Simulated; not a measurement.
**Magnetic state of MnO (Manganosite) from several starts**

Aim: find out whether MnO (Manganosite) carries moments, and which collinear order costs least.

Calculated with an electronic-structure code; PBE with U = 4 eV on Mn d; plane-wave spin-polarised DFT, collinear, default PAW files, self-consistent single point.

In doubt: couplings from runs with rigid moments are approximate, which bears on exchange couplings and what follows from them.

### Step 1. The starting structure

It takes space group Fm-3m (No. 225, cubic). Conventional cell: a = 4.446 Å, b = 4.446 Å, c = 4.446 Å, α = 90.00°, β = 90.00°, γ = 90.00°. Nearest to Mn lie 6 O at 2.22 Å. Nearest to O lie 6 Mn at 2.22 Å. Farther neighbours and most contacts between anions are not listed.

### Step 2. Start 1: ferro +

The density is converged from the given moments; the state reached depends on that start.

All moments start parallel, the simplest order.

The input, input.yaml:

```yaml
crystal:
  lattice:
    - [0.0, 2.223, 2.223]
    - [2.223, 0.0, 2.223]
    - [2.223, 2.223, 0.0]
  atoms:
    - { symbol: Mn, position: [0.0, 0.0, 0.0], spin: 4.5 }
    - { symbol: O, position: [0.5, 0.5, 0.5] }
magnetization:
  spin_polarized: true
kpoints:
  mp_grid: { grid: [10, 10, 10] }
hamiltonian:
  xc: pbe
  hubbard: { sites: [{ species: Mn, l: d, u_eff: 4.0 }] }
scf:
  occupations: { method: fermi_dirac, width: 0.05 }
  lower_state_search: "off"
checkpoint:
  write: ground.run
  compress: false
  write_wavefunctions: false
  write_every: 100000
```

Command:

```sh
$ dft run input.yaml --threads 2 --pin off --max-ram 5120MiB --backend cpu --events-out ev --progress --plain --runs-dir out
```

Numbers of over 12 decimals in the logs are rounded to 6 here.

What it wrote:

```text
Mn: projections on atomic orbitals take those of the free atom [Ne] 3s2 3p6 3d5 4s2, of charge +0.00 (hamiltonian.pseudopotentials.projection_atoms); the dataset's partial waves leave at most 9.0e-7 of an orbital's norm unspanned inside its sphere
O: projections on atomic orbitals take those of the free atom [He] 2s2 2p4, of charge +0.00 (hamiltonian.pseudopotentials.projection_atoms); the dataset's partial waves leave at most 1.9e-8 of an orbital's norm unspanned inside its sphere
Engine: dft, x86_64-unknown-linux-gnu
Pseudopotentials: kind: paw
Pseudopotential: Mn, paw, valence charge 15, recommended cutoff 420 eV (normal), Mn.paw
Pseudopotential: O, paw, valence charge 6, recommended cutoff 420 eV (normal), O.paw
Functional definition: PBE
  parameter kappa = 0.804
  parameter beta = 0.066725
  exchange = pbe_x(kappa = kappa, mu = beta*pi^2/3)
  correlation = pbe_c(beta = beta)
Crystal: 2 atoms, lattice volume = 21.971 Å³
Basis set: ecut = 420 eV, 411 PW (Γ)
Bands: 17, of which v1, the nominal top of the filled ones, is band 11 counted from 1 (10 counted from 0)
Symmetry: 48 space group operations
Space group: Fm-3m (ITA 225), of the structure as read, at distance tolerance 2.8e-5 Å
Magnetic group: BNS 225.116 (UNI 1618), of the structure as read, at distance tolerance 2.8e-5 Å
k-points: 47 of 1000
Non-local potential: Mn, projectors of the file, l = 0: 3, l = 1: 2, l = 2: 3, l = 3: 1
Non-local potential: O, projectors of the file, l = 0: 2, l = 1: 2, l = 2: 1
PAW form: soft (Blöchl's): semilocal exchange-correlation on the pseudo side does not see the compensation charge
PAW one-centre angular grid: Mn, 590 points (default); XC on 64 Gauss nodes
PAW one-centre angular grid: O, 110 points (default); XC on 64 Gauss nodes
Initial density: superposition of atomic densities (chi_scale 0.1, normalization cell, long waves kept (reshape's long-wave potential 0.00 eV rms))
Starting moments: Σ|m| = 4.5 μB on 1 of 2 sites
Initial wavefunctions: pseudopotential atomic-orbital guess
Functional: x = pbe(κ = 0.804, μ = 0.219515), c = pbe(β = 0.066725)
SCF iter   1: F=—  HF=-4466.735552 eV  |F-HF|=—  |Δ(HF+E_count)|=         —  Δρ=1.27e-1 (↑1.27e-1 ↓6.78e-2)  dr2=5.27e0  dr2_m=6.00e-1  M=4.953 μB ∫|m|=4.953 μB  β_m=0.30  ethr=3.10e-3  ⟨swp⟩=3.7  Hψ=6491  notcnv=0
preconditioner: auto → none  [metal: Δε(μ)=0.030 eV  Ē_g=13.879 eV  σ=0.050 eV  W_gap=0.14  n_scr=8 (ndim 8)  ℏωp=28.6 eV  f_vac=0.000  D(μ)=0.48/eV (n_scr^D=0)  sad-step TF]
SCF iter   2: F=—  HF=-4465.740761 eV  |F-HF|=—  |Δ(HF+E_count)|=   9.95e-1  Δρ=7.25e-2 (↑7.25e-2 ↓2.40e-2)  dr2=1.04e0  dr2_m=3.18e-1  M=5.000 μB ∫|m|=5.000 μB  β_m=0.30  ethr=3.10e-3  ⟨swp⟩=2.5  Hψ=3558  notcnv=0  defer=146
Mixer restart at iter 2: flushing history
spin-set hold released at iteration 2 (the charge has settled, or the pull on large starting moments outlasts its swing): the magnetisation degrees of freedom join the quasi-Newton model from the next iteration; the mixer history was flushed
SCF iter   3: F=—  HF=-4465.505496 eV  |F-HF|=—  |Δ(HF+E_count)|=   2.35e-1  Δρ=3.24e-2 (↑3.24e-2 ↓1.97e-2)  dr2=1.57e-1  dr2_m=1.04e-1  M=5.000 μB ∫|m|=5.000 μB  β_m=0.38  ethr=3.10e-3  ⟨swp⟩=3.1  Hψ=3135  notcnv=0  defer=144
SCF iter   4: F=—  HF=-4465.507989 eV  |F-HF|=—  |Δ(HF+E_count)|=   2.49e-3  Δρ=1.40e-2 (↑1.40e-2 ↓1.36e-2)  dr2=4.05e-2  dr2_m=2.33e-2  M=5.000 μB ∫|m|=5.000 μB  β_m=0.42  ethr=7.48e-4  ⟨swp⟩=2.4  Hψ=2691  notcnv=0  defer=144
SCF iter   5: F=—  HF=-4465.514336 eV  |F-HF|=—  |Δ(HF+E_count)|=   6.35e-3  Δρ=5.03e-3 (↑3.46e-3 ↓5.03e-3)  dr2=2.81e-3  dr2_m=2.59e-3  M=5.000 μB ∫|m|=5.000 μB  β_m=0.47  ethr=1.93e-4  ⟨swp⟩=2.6  Hψ=2488  notcnv=0  defer=144
SCF iter   6: F=—  HF=-4465.518198 eV  |F-HF|=—  |Δ(HF+E_count)|=   3.86e-3  Δρ=1.08e-3 (↑2.72e-4 ↓1.08e-3)  dr2=1.76e-4  dr2_m=6.91e-5  M=5.000 μB ∫|m|=5.000 μB  β_m=0.74  ethr=1.34e-5  ⟨swp⟩=2.0  Hψ=2684  notcnv=0  defer=144
SCF iter   7: F=—  HF=-4465.518411 eV  |F-HF|=—  |Δ(HF+E_count)|=   2.13e-4  Δρ=1.47e-4 (↑1.04e-4 ↓1.47e-4)  dr2=1.18e-5  dr2_m=9.66e-7  M=5.000 μB ∫|m|=5.000 μB  β_m=0.72  ethr=8.39e-7  ⟨swp⟩=2.5  Hψ=2205  notcnv=0  defer=144
SCF iter   8: F=—  HF=-4465.518417 eV  |F-HF|=—  |Δ(HF+E_count)|=   6.10e-6  Δρ=2.43e-5 (↑2.43e-5 ↓1.38e-5)  dr2=3.59e-8  dr2_m=6.14e-8  M=5.000 μB ∫|m|=5.000 μB  β_m=0.86  ethr=4.76e-10  ⟨swp⟩=2.0  Hψ=4425  notcnv=0
SCF iter   9: F=-4465.518417 eV  HF=-4465.518417 eV  |F-HF|=2.56e-10  |Δ(HF+E_count)|=   1.26e-7  Δρ=3.21e-6 (↑2.39e-6 ↓3.21e-6)  dr2=2.51e-9  dr2_m=9.31e-10  M=5.000 μB ∫|m|=5.000 μB  ethr=1.71e-10  ⟨swp⟩=1.0  Hψ=4393  notcnv=0
SCF 1 converged in 9 iterations: F = -4465.518417 eV  dr2 = 2.51e-9
  greatest PAW one-centre occupation: 1.004 electrons in one spin orbital (limit 2), on the Mn atom at site 0 (counted from 0), in its partial waves of l = 1
SCF converged after 9 iterations
Magnetization: 5.0000 μB (13.0000 up, 8.0000 down)
Absolute magnetization: 5.0000 μB (∫|ρ↑−ρ↓|, with the PAW one-centre terms)
Spin contamination: 0.0051 ħ² per cell (⟨S²⟩ above its minimum at these occupations)
Per-site moments (μB) at R_I (Å): [(4.278610, 0.9169875), (0.179365, 0.9169875)]
Free energy (F): -4465.518417 eV
Harris-Foulkes:  -4465.518417 eV  (|F-HF|=2.56e-10)
Internal energy: -4465.518203 eV  (E = F + TS)
E sigma→0 (E₀):  -4465.518310 eV
Entropy (-TS):   -0.000214 eV (-0.107 meV/atom)
Fermi energy:    12.949159 eV
--- Per-component energies (eV) ---
  E_band       = -256.690656
  E_kinetic    = 473.871509
  E_local      = -2231.776778  (includes V_loc(G=0)·N_el)
  E_nonlocal   = 303.707264
  E_hartree    = 894.688322
  E_xc         = -184.683787
  E_vxc        = -235.926844  (∫ρ·V_xc dr)
  E_hubbard    = 0.525815  (on-site DFT+U / exact-exchange correction)
  E_vhub       = -9.452312  (the Hubbard potential's part of the band-sum identity)
  E_paw        = -1466.360444  (= ΣΔE_a)
  E_vpaw       = -346.494375  (= ΣTr[D̂ρ^β])
  E_aug_tail   = 0.002416  (compensation charges beyond the density's cutoff)
  E_ewald      = -2255.492519
  E_smearing   = -0.000214  (= −TS)
  E_closure    = 0.000000  (closes the sum)
  Σ components = -4465.518417   (vs F -4465.518417, Δ=0.00e0)
Occupation matrices written to <dir>
```

Wall time 2.4 s (2 threads of Intel Xeon Platinum 8488C (Sapphire Rapids), shared host); peak memory 0.34 GiB.

Site moment by atom:

| atom | site moment (μB) |
| --- | --- |
| Mn1 | 4.28 |
| O2 | 0.18 |

The run ends ferromagnetic, with moments up to 4.28 μB.

### Step 3. Order 2, typed as antiferro q=(0,0,1/2) +−

Wavevectors q are in fractions of the reciprocal vectors of the first cell as typed.

Now an order with opposed moments, at the same cutoff and smearing.

This order needs a doubled cell of 4 atoms.

input.yaml, the sections that differ from step 2:

```yaml
crystal:
  lattice:
    - [0.0, 2.223, 2.223]
    - [2.223, 0.0, 2.223]
    - [4.446, 4.446, 0.0]
  atoms:
    - { symbol: Mn, position: [0.0, 0.0, 0.0], spin: 4.5 }
    - { symbol: Mn, position: [0.0, 0.0, 0.5], spin: -4.5 }
    - { symbol: O, position: [0.5, 0.5, 0.25] }
    - { symbol: O, position: [0.5, 0.5, 0.75] }
kpoints:
  mp_grid: { grid: [10, 10, 5] }
output:
  write_density: true
  write_potential: true
  elf: true
  volumetric_format: npy
# magnetization, hamiltonian, scf, checkpoint: as in step 2
```

What it wrote:

```text
[...]
Crystal: 4 atoms, lattice volume = 43.942 Å³
Basis set: ecut = 420 eV, 845 PW (Γ)
Bands: 31, of which v1, the nominal top of the filled ones, is band 21 counted from 1 (20 counted from 0)
Symmetry: 12 space group operations
[...]
k-points: 58 of 500
[...]
Starting moments: Σ|m| = 9 μB on 2 of 4 sites
Starting magnetic order: antiferromagnet; a translation exchanges its spin sublattices: spin-degenerate at every k-point
[...]
the translation (0, 0, 0.5) carries every atom to within crystal.symmetry.tolerance of an atom of its element with the starting moment reversed, but both spin channels are solved: the dense FFT box has an odd point count along it
SCF iter   1: F=—  HF=-8933.786814 eV  |F-HF|=—  |Δ(HF+E_count)|=         —  Δρ=1.01e-1 (↑1.01e-1 ↓1.01e-1)  dr2=1.17e1  dr2_m=8.22e-1  M=-0.000 μB ∫|m|=9.015 μB  β_m=0.30  ethr=3.10e-3  ⟨swp⟩=4.5  Hψ=12561  notcnv=0  defer=1
[...]
SCF iter   9: F=-8931.190171 eV  HF=-8931.190171 eV  |F-HF|=5.35e-8  |Δ(HF+E_count)|=   4.80e-8  Δρ=5.31e-6 (↑4.91e-6 ↓5.31e-6)  dr2=5.31e-8  dr2_m=1.56e-9  M=-0.000 μB ∫|m|=9.460 μB  ethr=3.24e-11  ⟨swp⟩=1.8  Hψ=10901  notcnv=0
SCF 1 converged in 9 iterations: F = -8931.190171 eV  dr2 = 5.31e-8
[...]
SCF converged after 9 iterations
Magnetization: -0.0000 μB (21.0000 up, 21.0000 down)
Absolute magnetization: 9.4611 μB (∫|ρ↑−ρ↓|, with the PAW one-centre terms)
[...]
Per-site moments (μB) at R_I (Å): [(4.236707, 0.9169875), (-4.236717, 0.9169875), (-3.7019576637835035e-6, 0.9169875), (-3.7019576635446893e-6, 0.9169875)]
Free energy (F): -8931.190171 eV
[...]
Internal energy: -8931.190171 eV  (E = F + TS)
E sigma→0 (E₀):  -8931.190171 eV
Fermi energy:    12.725185 eV
[...]
--- Band table (eV; the first three rows and the last of 116) ---
  k-point 0 ↑: bands = [... 17 lower, 10.1499, 10.1513, 11.1775, 11.1775, 13.5765, 16.5446, 16.6274, 16.6274, ... 6 higher]
  k-point 1 ↑: bands = [... 17 lower, 9.8718, 9.8718, 11.4469, 11.4469, 14.2496, 16.3572, 16.6086, 16.6086, ... 6 higher]
  k-point 2 ↑: bands = [... 17 lower, 9.5408, 9.5408, 11.7579, 11.7579, 15.4533, 16.0955, 16.5773, 16.5773, ... 6 higher]
  k-point 57 ↓: bands = [... 17 lower, 9.5386, 9.9027, 10.9540, 11.3921, 16.6641, 16.7957, 17.0491, 17.3862, ... 6 higher]
Occupation matrices written to <dir>
```

Wall time 4.1 s (2 threads); peak memory 0.49 GiB.

Site moment by atom:

| atom | site moment (μB) |
| --- | --- |
| Mn1 | 4.24 |
| Mn2 | -4.24 |
| O3 | 0.00 |
| O4 | 0.00 |

The run ends antiferromagnetic, with moments up to 4.24 μB, 38.3 meV an atom below the first run in free energy.

### Step 4. Run 3 (antiferro q=(0,1/2,1/2) +−)

The density is converged from the given moments; the state reached depends on that start.

This order needs a doubled cell of 4 atoms.

This run holds the same structure in another cell (b 3.144 → 6.288 Å, c 6.288 → 5.445 Å, α 60.0 → 30.0°, β 60.0 → 54.7°).

input.yaml, the sections that differ from step 3:

```yaml
crystal:
  lattice:
    - [0.0, 2.223, 2.223]
    - [4.446, 0.0, 4.446]
    - [4.446, 2.223, 2.223]
  atoms:
    - { symbol: Mn, position: [0.0, 0.0, 0.0], spin: 4.5 }
    - { symbol: Mn, position: [0.0, 0.5, 0.0], spin: -4.5 }
    - { symbol: O, position: [0.5, 0.0, 0.5] }
    - { symbol: O, position: [0.5, 0.5, 0.5] }
kpoints:
  mp_grid: { grid: [10, 5, 10] }
# magnetization, hamiltonian, scf, checkpoint: as in step 3
# output: removed
```

What it wrote:

```text
[...]
Absolute magnetization: 9.6639 μB (∫|ρ↑−ρ↓|, with the PAW one-centre terms)
[...]
Per-site moments (μB) at R_I (Å): [(4.266427, 0.9169875), (-4.266427, 0.9169875), (-0.058772, 0.9169875), (0.058772, 0.9169875)]
Free energy (F): -8931.149207 eV
[...]
Internal energy: -8931.149198 eV  (E = F + TS)
E sigma→0 (E₀):  -8931.149203 eV
Entropy (-TS):   -0.000009 eV (-0.002 meV/atom)
Fermi energy:    13.205142 eV
[...]
Occupation matrices written to <dir>
[key lines of the parts left out:]
SCF converged after 9 iterations
Magnetization: 0.0000 μB (21.0000 up, 21.0000 down)
```

Wall time 3.5 s (2 threads); peak memory 0.47 GiB; 5.4 s of CPU time.

Site moment by atom:

| atom | site moment (μB) |
| --- | --- |
| Mn1 | 4.27 |
| Mn2 | -4.27 |
| O3 | -0.06 |
| O4 | 0.06 |

The run ends antiferromagnetic, with moments up to 4.27 μB, 28.1 meV an atom below the first run in free energy.

### Step 5. The states side by side

Lowest of the starts tried; no proof of the ground state. Ranking, by row:

| typed order | final state | order kept | energy over the lowest (meV an atom) | energy (meV a magnetic atom) | largest moment (μB) | net moment (μB a cell) | atoms |
| --- | --- | --- | --- | --- | --- | --- | --- |
| antiferro q=(0,0,1/2) +- | antiferromagnetic | yes | 0 | 0 | 4.237 | 0 | 4 |
| antiferro q=(0,1/2,1/2) +- | antiferromagnetic | yes | 10.24 | 20.48 | 4.266 | 0 | 4 |
| ferro + | ferromagnetic | yes | 38.33 | 76.67 | 4.279 | 5 | 2 |

### Step 6. Against a Heisenberg model

Couplings from a run on the lowest state (rigid moments), the nearest shells, then any above a tenth of the largest J:

| pair | distance (Å) | mean J (meV) | range within the shell (meV) |
| --- | --- | --- | --- |
| Mn–Mn | 3.14 | -3.86 | 0.16 |
| Mn–Mn | 4.45 | -3.42 | 0 |
| Mn–Mn | 5.45 | -0.0204 | 0.0078 |
| Mn–Mn | 6.29 | -0.124 | 0.0064 |
| Mn–Mn | 7.03 | -0.0485 | 0 |
| Mn–Mn | 7.70 | -0.00740 | 0 |
| Mn–Mn | 8.32 | -0.00152 | 0 |
| Mn–Mn | 8.89 | 0.00597 | 0 |

With E = −Σ J e·e over ordered pairs, summed pair by pair out to 9.43 Å, the orders cost (meV a magnetic atom):

| typed order | self-consistent | from the couplings |
| --- | --- | --- |
| antiferro q=(0,0,1/2) +- | 0.0 | 0.0 |
| antiferro q=(0,1/2,1/2) +- | 20.5 | 26.2 |
| ferro + | 76.7 | 90.4 |

### Step 7. Outcome

| Quantity | Value |
| --- | --- |
| lowest state found | antiferromagnetic (typed antiferro q=(0,0,1/2) +−) |
| largest site moment in that state | 4.24 μB |
| net moment a cell in that state | 0 μB |
| next state | antiferromagnetic, 20.5 meV a magnetic atom higher |

**Reading.** Of the runs that finished, the antiferromagnetic state from the start «antiferro q=(0,0,1/2) +−» lies lowest, with moments up to 4.24 μB, 20 meV a magnetic atom below the next, another antiferromagnetic state. The moments on Mn change by no more than 1 % between the orders, so they keep their size. The couplings rank the orders as the self-consistent runs do; the largest miss is 13.7 meV, on an order at 76.7 meV.

Caveats: Only 3 distinct end states were reached, which is no proof of the ground state: further patterns and wavevectors are not in the ranking. The cell is a database entry; whether it is the phase that this substance takes at low temperature was not checked, so the results belong to this structure alone. The program's own search for lower states was off in the run that this rests on.

[Logs and program files are shortened in this print: banners, set-up blocks, solver, clock and traceback lines can be left out without a mark of their own.]

[Logs are printed without paths, hosts, clocks, repeated set-up lines and the standing remarks that a program may print on its own settings, such as how far it seeks lower states.]

[Hosts, paths, dates, database ids (printed as entryN), source tags and the programs' standing remarks are cut or masked in the printed files.]

[Where a cell is said to come from a database of computed structures, the database is the Materials Project.]
